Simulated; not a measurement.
Entries from a set of simulations; values are calculated unless marked as measured.

**Lattice dynamics of Mg (P6/mmm, 1 atom in the cell)**

It takes space group P6/mmm (No. 191, hexagonal). The conventional cell has a = 3.076 Å, b = 3.076 Å, c = 3.063 Å, α = 90.00°, β = 90.00°, γ = 120.00°. Nearest to Mg lie 8 Mg at 3.06 to 3.08 Å.

| Property | Result |
| --- | --- |
| method | DFT PBEsol, scalar-relativistic, plane waves, PAW |
| program | unnamed code |
| settings of one run | cutoff 420 eV, 15×15×12 k-mesh, 3×3×4 q-mesh, Methfessel-Paxton occupations, smearing width 0.15 eV |
| cost | 3 runs, 52 s in all on 4 threads of Arm Neoverse V2, shared host (the runs of this entry) |
| notes | This is not the structure that Mg takes at ambient pressure and room temperature (hexagonal, No. 194); it is a model or a phase of other conditions. The program’s warnings: eigensolver not converged and vibrations at or below zero. With no gap, or one that is small against the smearing, the frequencies hang on the k mesh and the smearing, most of all near Kohn anomalies. A phonon run warned that its eigensolver left some bands unconverged in a pass. These are harmonic frequencies at zero temperature: anharmonic shifts, linewidths and thermal expansion are left out. |
| space group after relaxation (within 0.01 Å) | P6/mmm |
| volume per atom | 25.1 Å³ |
| electronic character | no gap on this mesh |
| lowest mode on the q mesh (acoustic modes at Γ apart) | -128 cm⁻¹ |
| highest frequency on the path or at a solved wavevector | 258 cm⁻¹ |
| imaginary modes on the 3×3×4 q mesh | yes |

Modes are clearly imaginary (beyond 10i cm⁻¹) at 4 of the 9 irreducible wavevectors, most at q = (0.333, 0.333, 0) (128.0i cm⁻¹), so this structure is not a minimum of the energy. With no gap, or one that is small against the smearing, the frequencies hang on the k mesh and the smearing, most of all near Kohn anomalies.

[Hosts, paths, dates, database ids (printed as entryN), source tags and the programs' standing remarks are cut or masked in the printed files.]
